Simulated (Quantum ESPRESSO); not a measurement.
```
Monolayer CdCl2: surface electronic structure
1.0
     3.88717    0.00000    0.00000
     0.00000    3.88717    0.00000
     0.00000    0.00000   17.87486
Cl Cd
2 1
Direct
  0.50000 0.00000 0.58464
  0.00000 0.50000 0.41536
  0.50000 0.50000 0.50000
# method: DFT, PBEsol, plane waves, ultrasoft GBRV pseudopotentials, scalar-relativistic
# program: Quantum ESPRESSO 7.5
# settings of one run: cutoff 544.2 eV, 8×8×1 k-mesh, fd occupations, smearing width 0.02 eV, gbrv-pbesol-1.5, 21 bands, photon energies (21.2, 100, 1486.7, 5950) eV, gaussian fwhm 0.2 eV, lorentzian fwhm at zero 0.2 eV, lorentzian slope 0.08 eV per eV, sample temperature 20 K, light unpolarised, analyser angle 90 deg from the beam (unpolarised) or the polarisation (linear), emission gaussian fwhm 0.5 eV, emission angle 75 deg from the normal, DOS method Gaussian
# notes: Spin–orbit coupling is left out, which matters for the heavy atoms here. The affinity uses the Kohn–Sham gap, which is too small, so the true affinity is lower and the true ionisation potential usually higher.
# ionisation potential: 7.87 eV
# electron affinity (Kohn–Sham): 4.19 eV
```

Measured cost of this study's runs, whether or not they are used above (CdCl2, 3 atoms, cutoff 544.2 eV), on shared hosts:

| program | run | level | k-mesh | hardware | runs | wall time |
| --- | --- | --- | --- | --- | --- | --- |
| Quantum ESPRESSO's pw.x | SCF | PBEsol | 6×6×4 | 4 MPI ranks of Arm Neoverse V1 | 1 | 6.8 s |
| Quantum ESPRESSO's pw.x | cell relaxation | PBEsol+D3(BJ) | 6×6×1 | 4 MPI ranks of Arm Neoverse V1 | 1 | 4.8 min |
| Quantum ESPRESSO's pw.x | SCF | PBEsol | 8×8×1 | 4 MPI ranks of Arm Neoverse V1 | 1 | 27 s |
| Quantum ESPRESSO's pp.x and average.x | post-processing | PBEsol | 8×8×1 | 1 thread of Arm Neoverse V1 | 1 | 2.2 s |
| Quantum ESPRESSO's projwfc.x | projections | PBEsol | 8×8×1 | 4 MPI ranks of Arm Neoverse V1 | 1 | 1.1 s |
| Quantum ESPRESSO's pw.x | bands at fixed density | PBEsol | – | 4 MPI ranks of Arm Neoverse V1 | 2 | 44 s each |
| Quantum ESPRESSO's pw.x | SCF | PBEsol | 6×6×1 | 4 MPI ranks of Arm Neoverse V1 | 1 | 25 s |
| Quantum ESPRESSO's pp.x and average.x | post-processing | PBEsol | 6×6×1 | 1 thread of Arm Neoverse V1 | 1 | 2.3 s |
| Quantum ESPRESSO's projwfc.x | projections | PBEsol | 6×6×1 | 4 MPI ranks of Arm Neoverse V1 | 1 | 1.1 s |

Each time is that of one step. Some steps read the files of earlier runs, which need not all be listed here.

[Logs are printed without paths, hosts, clocks, repeated set-up lines and the standing remarks that a program may print on its own settings, such as how far it seeks lower states.]

[Hosts, paths, dates, database ids (printed as entryN), source tags and the programs' standing remarks are cut or masked in the printed files.]

[Maps of the electrostatic potential energy from the unnamed code leave out the sawtooth potential of an applied field or a dipole correction, so their vacuum need not be flat; work functions include it.]
